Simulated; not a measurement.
**NaErSe2: spectral function in the small cell's zone**

Wanted: the spectral function A(k,E) of NaErSe2 along the parent's path. Spin–orbit coupling is left out of the bands unless a step names it.

Calculated with an electronic-structure code; DFT, LDA+U, plane-wave PAW, default files, scalar-relativistic.

In doubt: a part-filled 4f shell, where there is one, can sit in one of many states, so energies may not be the lowest and differences between runs may mislead; derivatives with an open 4f shell can jump between states, which bears on forces and vibrations.

### 1. The structure

The structure is trigonal, space group R-3m (No. 166). The conventional cell has a = 4.082 Å, b = 4.082 Å, c = 20.762 Å, α = 90.00°, β = 90.00°, γ = 120.00°. Er has 6 Se at 2.84 Å nearest. Nearest to Se lie 3 Er at 2.84 Å and 3 Na at 3.01 Å. Nearest to Na lie 6 Se at 3.01 Å. Farther neighbours and most contacts between anions are not listed.

### 2. Unfolding onto the small cell

The supercell folds the bands of 2 small cells together. Projecting each state on the small cell's wave vectors undoes that and gives the initial-state part of what angle-resolved photoemission maps, without matrix elements.

Input file input.yaml:

```yaml
crystal:
  lattice:
    - [2.0407924725, 1.1782520834, 6.9205825849]
    - [-2.0407924725, 1.1782520834, 6.9205825849]
    - [0.0, -2.3565041667, 6.9205825849]
  atoms:
    - { symbol: Er, position: [0.0, 0.0, 0.0], spin: 3.0 }
    - { symbol: Se, position: [0.74298579, 0.74298579, 0.74298579] }
    - { symbol: Se, position: [0.25701421, 0.25701421, 0.25701421] }
    - { symbol: Na, position: [0.5, 0.5, 0.5] }
magnetization:
  spin_polarized: true
kpoints:
  mp_grid: { grid: [8, 8, 8] }
  band_path:
    path:
      - [[0.0, 0.0, 0.0], [0.5, 0.5, 0.5], [0.814009, 0.185991, 0.5]]
      - [[0.5, -0.185991, 0.185991], [0.5, 0.0, 0.0], [0.0, 0.0, 0.0], [0.342995, -0.342995, 0.0]]
      - [[0.657005, 0.0, 0.342995], [0.5, 0.0, 0.5], [0.0, 0.0, 0.0]]
    npoints: 7
scf:
  occupations: { method: fermi_dirac, width: 0.02 }
  n_extra_bands: 10
hamiltonian:
  xc: lda
  pseudopotentials: { kind: paw }
  hubbard: [{ species: Er, l: f, u_eff: 6 }]
output:
  forces: true
  stress: true
  dos:
    projected: true
    de: 0.05
    e_range: [-30, 12]
    nscf_kmesh: { grid: [10, 10, 10] }
  fatbands: true
  eigenstates:
    kpoints:
      - [0.0, 0.0, 0.0]
      - [-0.04268392, -0.04371458, -0.08433717]
      - [-0.08536783, -0.08742917, -0.16867433]
      - [-0.12805175, -0.13114375, -0.2530115]
      - [-0.17073567, -0.17485833, -0.33734867]
      - [-0.21341958, -0.21857292, -0.42168583]
      # [... 46 more points ...]
      - [-0.34131167, -0.43489867, 0.07763033]
      - [-0.42675933, -0.47973683, 0.03279217]
    e_range: [-12.0, 8.0]
    unfold: { supercell_matrix: [[1, 1, -2], [1, 0, -2], [0, 1, -2]] }
```

Launch:

```sh
$ dft run input.yaml --threads 4 --pin off --max-ram 8192MiB --backend cpu --events-out ev --progress --plain --runs-dir out
```

Numbers of over 12 decimals in the logs are rounded to 6 here.

The program printed:

```text
basis.fft_grid_basis auto: the FFT boxes are laid along the combinations [[1, 0, -1], [0, 1, -1], [0, 0, 1]] of the cell's own vectors, 4.082, 4.082 and 7.311 Å long. The dense box has 30×30×50 points. Along the cell's own vectors, as sized, it would have 50×50×50, 2.78 times as many. Of the 12 symmetry operations that the crystal satisfies within crystal.symmetry.tolerance (time reversal apart; of a slab, those that [...]
Er: projections on atomic orbitals take those of the free atom [Kr 4d10] 4f12 5s2 5p6 5d0 6s2, of charge +0.00 (hamiltonian.pseudopotentials.projection_atoms); the dataset's partial waves leave at most 1.3e-4 of an orbital's norm unspanned inside its sphere
Se: projections on atomic orbitals take those of the free atom [Ar] 3d10 4s2 4p4, of charge +0.00 (hamiltonian.pseudopotentials.projection_atoms); the dataset's partial waves leave at most 2.3e-6 of an orbital's norm unspanned inside its sphere
Na: projections on atomic orbitals take those of the free atom [He] 2s2 2p6 3s1, of charge +0.00 (hamiltonian.pseudopotentials.projection_atoms); the dataset's partial waves leave at most 1.8e-8 of an orbital's norm unspanned inside its sphere
scf.n_extra_bands = 10 over 32 filled bands (N_el = 63.0): the run solves 42 bands
Engine: dft, x86_64-unknown-linux-gnu
Pseudopotentials: kind: paw
Pseudopotential: Er, paw, valence charge 22, recommended cutoff 420 eV (normal), Er.paw
Pseudopotential: Se, paw, valence charge 16, recommended cutoff 420 eV (normal), Se.paw
Pseudopotential: Na, paw, valence charge 9, recommended cutoff 420 eV (normal), Na.paw
Functional definition: SPW92
  exchange = slater_x
  correlation = pw_c
Crystal: 4 atoms, lattice volume = 99.846 Å³
Basis set: ecut = 420 eV, 1955 PW (Γ), FFT grids on a1−a3, a2−a3, a3
Bands: 42, of which v1, the nominal top of the filled ones, is band 32 counted from 1 (31 counted from 0)
Symmetry: 12 space group operations
Space group: R-3m (ITA 166), of the structure as read, at distance tolerance 4.6e-5 Å
Magnetic group: BNS 166.97 (UNI 1327), of the structure as read, at distance tolerance 4.6e-5 Å
k-points: 65 of 512
Non-local potential: Er, projectors of the file, l = 0: 3, l = 1: 2, l = 2: 2, l = 3: 3
Non-local potential: Se, projectors of the file, l = 0: 2, l = 1: 2, l = 2: 3, l = 3: 1
Non-local potential: Na, projectors of the file, l = 0: 3, l = 1: 2, l = 2: 1
PAW form: soft (Blöchl's): semilocal exchange-correlation on the pseudo side does not see the compensation charge
PAW frozen core: Er, regenerated for the run's functional, and the local potential with it (the file was generated under x = pbe(κ = 0.804, μ = 0.219515), c = pbe(β = 0.066725))
PAW frozen core: Se, regenerated for the run's functional, and the local potential with it (the file was generated under x = pbe(κ = 0.804, μ = 0.219515), c = pbe(β = 0.066725))
PAW frozen core: Na, regenerated for the run's functional, and the local potential with it (the file was generated under x = pbe(κ = 0.804, μ = 0.219515), c = pbe(β = 0.066725))
PAW one-centre angular grid: Er, 590 points (default); XC on 64 Gauss nodes
PAW one-centre angular grid: Se, 590 points (default); XC on 64 Gauss nodes
PAW one-centre angular grid: Na, 110 points (default); XC on 64 Gauss nodes
Initial density: superposition of atomic densities (chi_scale 0.1, normalization cell, long waves kept (reshape's long-wave potential 0.03 eV rms))
Initial wavefunctions: pseudopotential atomic-orbital guess
Functional: x = slater, c = lda
SCF iter   1: F=—  HF=-24104.196554 eV  |F-HF|=—  |Δ(HF+E_count)|=         —  Δρ=4.22e-2 (↑4.22e-2 ↓3.49e-2)  dr2=1.28e1  dr2_m=3.13e-2  M=2.622 μB ∫|m|=2.636 μB  β_m=0.30  ethr=3.10e-3  ⟨swp⟩=5.8  Hψ=20687  notcnv=0  defer=27
preconditioner: auto → Kerker (q_TF=auto, 2.527 Å⁻¹)  [metal: Δε(μ)=0.020 eV  Ē_g=11.498 eV  σ=0.020 eV  W_gap=0.24  n_scr=28 (ndim 8)  ℏωp=19.3 eV  f_vac=0.009  D(μ)=1.68/eV (n_scr^D=2)]
spin=Collinear: Kerker preconditioning applied to the charge; magnetization (m = ρ↑ − ρ↓) channel mixes plain (no charge-response kernel on spin).
SCF iter   2: F=—  HF=-24101.949166 eV  |F-HF|=—  |Δ(HF+E_count)|=    2.25e0  Δρ=2.60e-2 (↑2.60e-2 ↓2.12e-2)  dr2=3.73e0  dr2_m=1.23e-1  M=2.833 μB ∫|m|=2.834 μB  β_m=0.42  ethr=3.10e-3  ⟨swp⟩=3.0  Hψ=10289  notcnv=0  defer=2
SCF iter   3: F=—  HF=-24101.114345 eV  |F-HF|=—  |Δ(HF+E_count)|=   8.35e-1  Δρ=1.44e-2 (↑1.44e-2 ↓1.33e-2)  dr2=6.64e-1  dr2_m=9.09e-2  M=2.938 μB ∫|m|=2.940 μB  β_m=0.49  ethr=3.10e-3  ⟨swp⟩=2.9  Hψ=9022  notcnv=0  defer=1
SCF iter   4: F=—  HF=-24101.119417 eV  |F-HF|=—  |Δ(HF+E_count)|=   5.07e-3  Δρ=1.58e-2 (↑3.85e-3 ↓1.58e-2)  dr2=2.27e-1  dr2_m=5.30e-2  M=3.000 μB ∫|m|=3.014 μB  β_m=0.72  ethr=1.05e-3  ⟨swp⟩=3.2  Hψ=12074  notcnv=0
SCF iter   5: F=—  HF=-24101.264501 eV  |F-HF|=—  |Δ(HF+E_count)|=   1.45e-1  Δρ=2.22e-3 (↑2.22e-3 ↓1.86e-3)  dr2=3.44e-2  dr2_m=1.15e-4  M=3.000 μB ∫|m|=3.066 μB  β_m=0.64  ethr=3.60e-4  ⟨swp⟩=3.0  Hψ=12877  notcnv=0
SCF iter   6: F=—  HF=-24101.253519 eV  |F-HF|=—  |Δ(HF+E_count)|=   1.10e-2  Δρ=1.05e-3 (↑1.01e-3 ↓1.05e-3)  dr2=5.21e-3  dr2_m=2.04e-4  M=3.000 μB ∫|m|=3.050 μB  β_m=0.82  ethr=5.47e-5  ⟨swp⟩=3.0  Hψ=11230  notcnv=0
SCF iter   7: F=—  HF=-24101.264224 eV  |F-HF|=—  |Δ(HF+E_count)|=   1.07e-2  Δρ=1.19e-3 (↑3.95e-4 ↓1.19e-3)  dr2=4.69e-3  dr2_m=2.59e-4  M=3.000 μB ∫|m|=3.020 μB  β_m=0.91  ethr=8.26e-6  ⟨swp⟩=2.1  Hψ=10873  notcnv=0
SCF iter   8: F=—  HF=-24101.265494 eV  |F-HF|=—  |Δ(HF+E_count)|=   1.27e-3  Δρ=4.12e-4 (↑2.41e-4 ↓4.12e-4)  dr2=1.41e-3  dr2_m=3.20e-5  M=3.000 μB ∫|m|=3.012 μB  β_m=0.96  ethr=7.45e-6  ⟨swp⟩=2.0  Hψ=10786  notcnv=0
SCF iter   9: F=—  HF=-24101.265068 eV  |F-HF|=—  |Δ(HF+E_count)|=   4.26e-4  Δρ=1.21e-4 (↑1.21e-4 ↓1.09e-4)  dr2=1.71e-4  dr2_m=1.29e-6  M=3.000 μB ∫|m|=3.012 μB  β_m=0.93  ethr=2.24e-6  ⟨swp⟩=2.0  Hψ=7823  notcnv=0
SCF iter  10: F=—  HF=-24101.264890 eV  |F-HF|=—  |Δ(HF+E_count)|=   1.78e-4  Δρ=4.65e-5 (↑4.65e-5 ↓4.63e-5)  dr2=1.85e-5  dr2_m=3.08e-8  M=3.000 μB ∫|m|=3.013 μB  β_m=0.96  ethr=2.71e-7  ⟨swp⟩=2.0  Hψ=8392  notcnv=0
Symmetry: 4 space group operations
k-points: 150 of 512
Initial density: handed on by an earlier stage of this run
SCF iter   1: F=—  HF=-24101.283707 eV  |F-HF|=—  |Δ(HF+E_count)|=         —  Δρ=1.29e-2 (↑4.91e-5 ↓1.29e-2)  dr2=1.96e-2  dr2_m=3.79e-2  M=3.000 μB ∫|m|=3.008 μB  ethr=1.59e-6  ⟨swp⟩=9.1  Hψ=75231  notcnv=0  defer=728
iteration 1: the SCF starts in the orbital order of the open f shells that the search before it chose, by its bands or by converging an SCF in each of two, with that order's moments; no other order was found more than 0.2 meV higher (one found slightly lower counts as degenerate)
preconditioner: auto → Resta (q_TF=auto, 2.527 Å⁻¹)  ε∞=4.2  [insulator: Δε(μ)=1.583 eV  Ē_g=10.873 eV  σ=0.020 eV  W_gap=1.00  n_scr=28 (ndim 8)  ℏωp=19.3 eV  f_vac=0.072  D(μ)=0.00/eV (n_scr^D=0)  ε∞_Penn≈4.2]
spin=Collinear: Resta preconditioning applied to the charge; magnetization (m = ρ↑ − ρ↓) channel mixes plain (no charge-response kernel on spin).
SCF iter   2: F=—  HF=-24101.295227 eV  |F-HF|=—  |Δ(HF+E_count)|=   1.15e-2  Δρ=1.92e-3 (↑1.44e-3 ↓1.92e-3)  dr2=2.57e-2  dr2_m=6.20e-5  M=3.000 μB ∫|m|=3.011 μB  β_m=0.30  ethr=1.59e-6  ⟨swp⟩=4.5  Hψ=38003  notcnv=0
SCF iter   3: F=—  HF=-24101.287836 eV  |F-HF|=—  |Δ(HF+E_count)|=   7.39e-3  Δρ=4.59e-4 (↑4.59e-4 ↓4.55e-4)  dr2=3.95e-3  dr2_m=5.54e-6  M=3.000 μB ∫|m|=3.009 μB  β_m=0.34  ethr=1.59e-6  ⟨swp⟩=3.0  Hψ=31772  notcnv=0  defer=376
SCF iter   4: F=—  HF=-24101.287039 eV  |F-HF|=—  |Δ(HF+E_count)|=   7.97e-4  Δρ=2.22e-4 (↑2.22e-4 ↓1.61e-4)  dr2=6.83e-4  dr2_m=4.53e-6  M=3.000 μB ∫|m|=3.009 μB  β_m=0.43  ethr=1.59e-6  ⟨swp⟩=2.0  Hψ=16520  notcnv=0  defer=489
SCF iter   5: F=—  HF=-24101.286880 eV  |F-HF|=—  |Δ(HF+E_count)|=         —  Δρ=1.08e-4 (↑7.06e-5 ↓1.08e-4)  dr2=1.71e-5  dr2_m=3.70e-6  M=3.000 μB ∫|m|=3.009 μB  β_m=0.43  ethr=1.08e-6  ⟨swp⟩=2.3  Hψ=16086  notcnv=0  defer=769
Mixer restart at iter 5: flushing history
SCF iter   6: F=—  HF=-24101.286886 eV  |F-HF|=—  |Δ(HF+E_count)|=   6.09e-6  Δρ=9.16e-5 (↑4.07e-5 ↓9.16e-5)  dr2=8.23e-6  dr2_m=2.55e-6  M=3.000 μB ∫|m|=3.009 μB  β_m=0.56  ethr=2.72e-8  ⟨swp⟩=2.0  Hψ=17133  notcnv=0  defer=769
SCF iter   7: F=—  HF=-24101.286895 eV  |F-HF|=—  |Δ(HF+E_count)|=   8.79e-6  Δρ=4.54e-5 (↑6.25e-6 ↓4.54e-5)  dr2=2.11e-6  dr2_m=4.61e-7  M=3.000 μB ∫|m|=3.009 μB  β_m=0.78  ethr=1.31e-8  ⟨swp⟩=2.0  Hψ=21902  notcnv=0  defer=768
SCF iter   8: F=—  HF=-24101.286895 eV  |F-HF|=—  |Δ(HF+E_count)|=   3.96e-7  Δρ=1.45e-5 (↑1.45e-5 ↓1.41e-5)  dr2=6.50e-7  dr2_m=2.37e-9  M=3.000 μB ∫|m|=3.009 μB  β_m=0.67  ethr=3.35e-9  ⟨swp⟩=2.5  Hψ=22534  notcnv=0  defer=764
SCF iter   9: F=—  HF=-24101.286894 eV  |F-HF|=—  |Δ(HF+E_count)|=   3.01e-7  Δρ=7.41e-6 (↑1.84e-6 ↓7.41e-6)  dr2=7.77e-8  dr2_m=1.27e-8  M=3.000 μB ∫|m|=3.009 μB  β_m=0.83  ethr=1.03e-9  ⟨swp⟩=2.8  Hψ=22796  notcnv=0  defer=767
SCF iter  10: F=-24101.286894 eV  HF=-24101.286894 eV  |F-HF|=5.76e-8  |Δ(HF+E_count)|=   4.05e-8  Δρ=3.26e-6 (↑2.49e-6 ↓3.26e-6)  dr2=2.29e-8  dr2_m=3.18e-10  M=3.000 μB ∫|m|=3.009 μB  ethr=1.23e-10  ⟨swp⟩=8.0  Hψ=69536  notcnv=0
SCF 1 converged in 10 iterations: F = -24101.286894 eV  dr2 = 2.29e-8
  greatest PAW one-centre occupation: 1.000 electrons in one spin orbital (limit 2), on the Se atom at site 2 (counted from 0), in its partial waves of l = 2
NSCF: frozen V_eff on 52 k-points
NSCF: frozen V_eff on 282 k-points
[...]
SCF converged after 20 iterations (10 of them in the search for the orbital order of the open f shells)
Magnetization: 3.0000 μB (33.0000 up, 30.0000 down)
Absolute magnetization: 3.0054 μB (∫|ρ↑−ρ↓|, with the PAW one-centre terms)
Spin contamination: 0.0025 ħ² per cell (⟨S²⟩ above its minimum at these occupations)
Per-site moments (μB) at R_I (Å): [(2.960168, 1.171370), (0.00374501, 1.171370), (0.00374501, 1.171370), (-0.000177457, 1.242415)]
Free energy (F): -24101.286894 eV
Harris-Foulkes:  -24101.286894 eV  (|F-HF|=5.76e-8)
Internal energy: -24101.286894 eV  (E = F + TS)
E sigma→0 (E₀):  -24101.286894 eV
Fermi energy:    7.961355 eV
--- Per-component energies (eV) ---
  E_band       = -1071.924896
  E_kinetic    = 749.073390
  E_local      = -11387.402572  (includes V_loc(G=0)·N_el)
  E_nonlocal   = -411.545440
  E_hartree    = 5110.001637
  E_xc         = -445.989238
  E_vxc        = -483.405114  (∫ρ·V_xc dr)
  E_hubbard    = 0.294069  (on-site DFT+U / exact-exchange correction)
  E_vhub       = -32.550856  (the Hubbard potential's part of the band-sum identity)
  E_paw        = -10786.954664  (= ΣΔE_a)
  E_vpaw       = 273.891679  (= ΣTr[D̂ρ^β])
  E_aug_tail   = -0.001199  (compensation charges beyond the density's cutoff)
  E_ewald      = -6935.213315
  E_core_change = 6.450437  (= ΣΔE_core)
  E_smearing   = -0.000000  (= −TS)
  E_closure    = 0.000000  (closes the sum)
  Σ components = -24101.286894   (vs F -24101.286894, Δ=0.00e0)
--- Forces (eV/Å), atoms counted from 1 ---
  atom   1  Er    -0.00000000     0.00000000     0.00000000
  atom   2  Se     0.01877347    -0.01083887    -0.23553801
  atom   3  Se    -0.01877347     0.01083887     0.23553801
  atom   4  Na    -0.00000000     0.00000000     0.00000000
  max |Σ_I F_I| component: 1.58e-30 eV/Å
--- Stress (GPa, compression-positive) ---
       -3.103766      -0.089120       0.103126
       -0.089120      -3.206673      -0.059540
        0.103155      -0.059557      -3.059259
  P = ⅓ Tr σ = -3.1232 GPa (-31.232 kbar)
--- Band table (eV; the first three rows and the last of 300) ---
  k-point 0 ↑: bands = [... 28 lower, 5.9235, 5.9259, 7.4234, 7.6508, 7.6580, 10.4682, 10.5545, 10.5602, ... 6 higher]
  k-point 1 ↑: bands = [... 28 lower, 5.6502, 5.9638, 6.7866, 7.4180, 7.4504, 10.4078, 10.8564, 10.9005, ... 6 higher]
  k-point 2 ↑: bands = [... 28 lower, 5.2794, 5.5170, 6.0164, 7.0321, 7.1095, 10.0812, 11.2769, 11.5342, ... 6 higher]
  k-point 149 ↓: bands = [... 28 lower, 7.3564, 7.4676, 8.4351, 8.5194, 8.5954, 10.6722, 10.8372, 10.8375, ... 6 higher]
Occupation matrices written to <dir>
```

It took 58 s on 4 threads of Intel Xeon Platinum 8488C (Sapphire Rapids), shared host; peak memory 1.8 GiB.

This step gave:

| Item | Value |
| --- | --- |
| free energy | -24101.2869 eV |
| Fermi energy | 7.961 eV |
| gap by band count | 0.6783 eV |
| magnetization | 3.000 μB |
| absolute magnetization | 3.005 μB |
| site moments | 2.960, 0.003745, 0.003745, -1.77e-4 μB |
| symmetry operations | 4 |
| pressure | -3.123 GPa |
| zero of energy | Fermi level |
| share of occupied states in no projected shell | 0.0032 of the occupied states in the window |
| DOS at the Fermi level | 0 states/eV/cell |

A(k,E), total, spin up over k along the path and E. Zero: Fermi level.

Values in eV⁻¹, 12 rows by 16 columns, each cell a mean:
```
0.06 0.43 0.19 0.46 0.42 0.95 0.87 0.44 0.11 0.10 0.35 0.61 0.78 1.00 0.81 0.47
0.73 0.57 0.70 0.73 1.01 0.54 0.77 0.72 0.64 0.67 1.13 0.85 0.94 0.60 0.49 0.80
1.07 1.04 0.86 0.70 0.55 0.91 0.91 1.30 1.24 1.23 0.80 0.75 0.57 0.79 0.79 0.62
0.69 0.41 0.43 0.39 0.38 0.09 0.05 0.12 0.56 0.59 0.27 0.17 0.18 0.14 0.19 0.44
1.07 0.14 0.06 0.06 0.04 0.02 0.03 0.13 1.11 1.01 0.09 0.03 0.03 0.02 0.02 0.05
0.74 1.28 1.20 1.19 0.87 0.75 0.97 1.13 0.76 0.74 1.15 1.10 0.96 0.63 0.53 1.19
0.09 0.45 0.66 0.55 0.94 1.03 0.84 0.58 0.09 0.11 0.64 0.24 0.30 1.13 1.24 0.61
0.08 0.03 0.06 0.07 0.08 0.05 0.05 0.03 0.08 0.07 0.04 0.45 0.47 0.10 0.04 0.07
0.05 0.05 0.05 0.05 0.05 0.05 0.05 0.05 0.05 0.05 0.05 0.05 0.05 0.05 0.05 0.05
1.97 1.95 1.95 1.95 1.94 1.92 1.95 1.95 1.97 1.97 1.95 1.95 1.95 1.93 1.93 1.95
0.14 0.14 0.14 0.14 0.14 0.14 0.14 0.14 0.14 0.14 0.14 0.14 0.14 0.14 0.14 0.14
0.03 0.03 0.06 0.13 0.21 0.28 0.12 0.03 0.03 0.03 0.04 0.26 0.39 0.30 0.22 0.15
```
Columns: k along the path (Å⁻¹) from 0 to 4.82 (not evenly spaced); rows upwards: E (eV) from -11.7 to 7.35.

A(k,E), total, spin dn over k along the path and E. Zero: Fermi level.

Ten even steps from '_' (0.01 eV⁻¹) to '@' (2.67 eV⁻¹), each cell a mean:
```
____....____..::..__------::..________..::..==----====--::::
____..::----::::----++++==..__..____....::--::----::::::..::
==----::........--==..__::--::::==--::++++::..----..__::::..
__....::--==--==++..::--------..__..--::::--**====------====
::++**==::..::..__::==----======::--++==--::____..::==::..::
@@++::____________::______::--**@@%%--..________....__::____
______::::::::::::______________________........________::::
**++==------------::::::----==++****==----------::::::::----
==::::::::----------------::::::----::::--------------------
**%%****++==----::______..==**####%%**++--..______________::
....::..::====++----++++++::::::....--::--******++==::==##++
____::--::..::--++**--::::==::______..--..____..--**@@**--::
________::::........------..__________..--..__..::..____....
__________________________________________::--::____________
____________________________________________________________
******************####**************************************
____________________________________________________________
____________________________________________________________
____________________________________________________________
____________________________________________________________
____________________________________________________________
______________....::::..__________________::------::::....__
```
Columns: k along the path (Å⁻¹) from 0 to 4.82 (not evenly spaced); rows upwards: E (eV) from -11.7 to 7.35.

(Part 1 of 2 ends here.)

[Logs are printed without paths, hosts, clocks, repeated set-up lines and the standing remarks that a program may print on its own settings, such as how far it seeks lower states.]

[Hosts, paths, dates, database ids (printed as entryN), source tags and the programs' standing remarks are cut or masked in the printed files.]

[Maps of the electrostatic potential energy from the program leave out the sawtooth potential of an applied field or a dipole correction, so their vacuum need not be flat; work functions include it.]
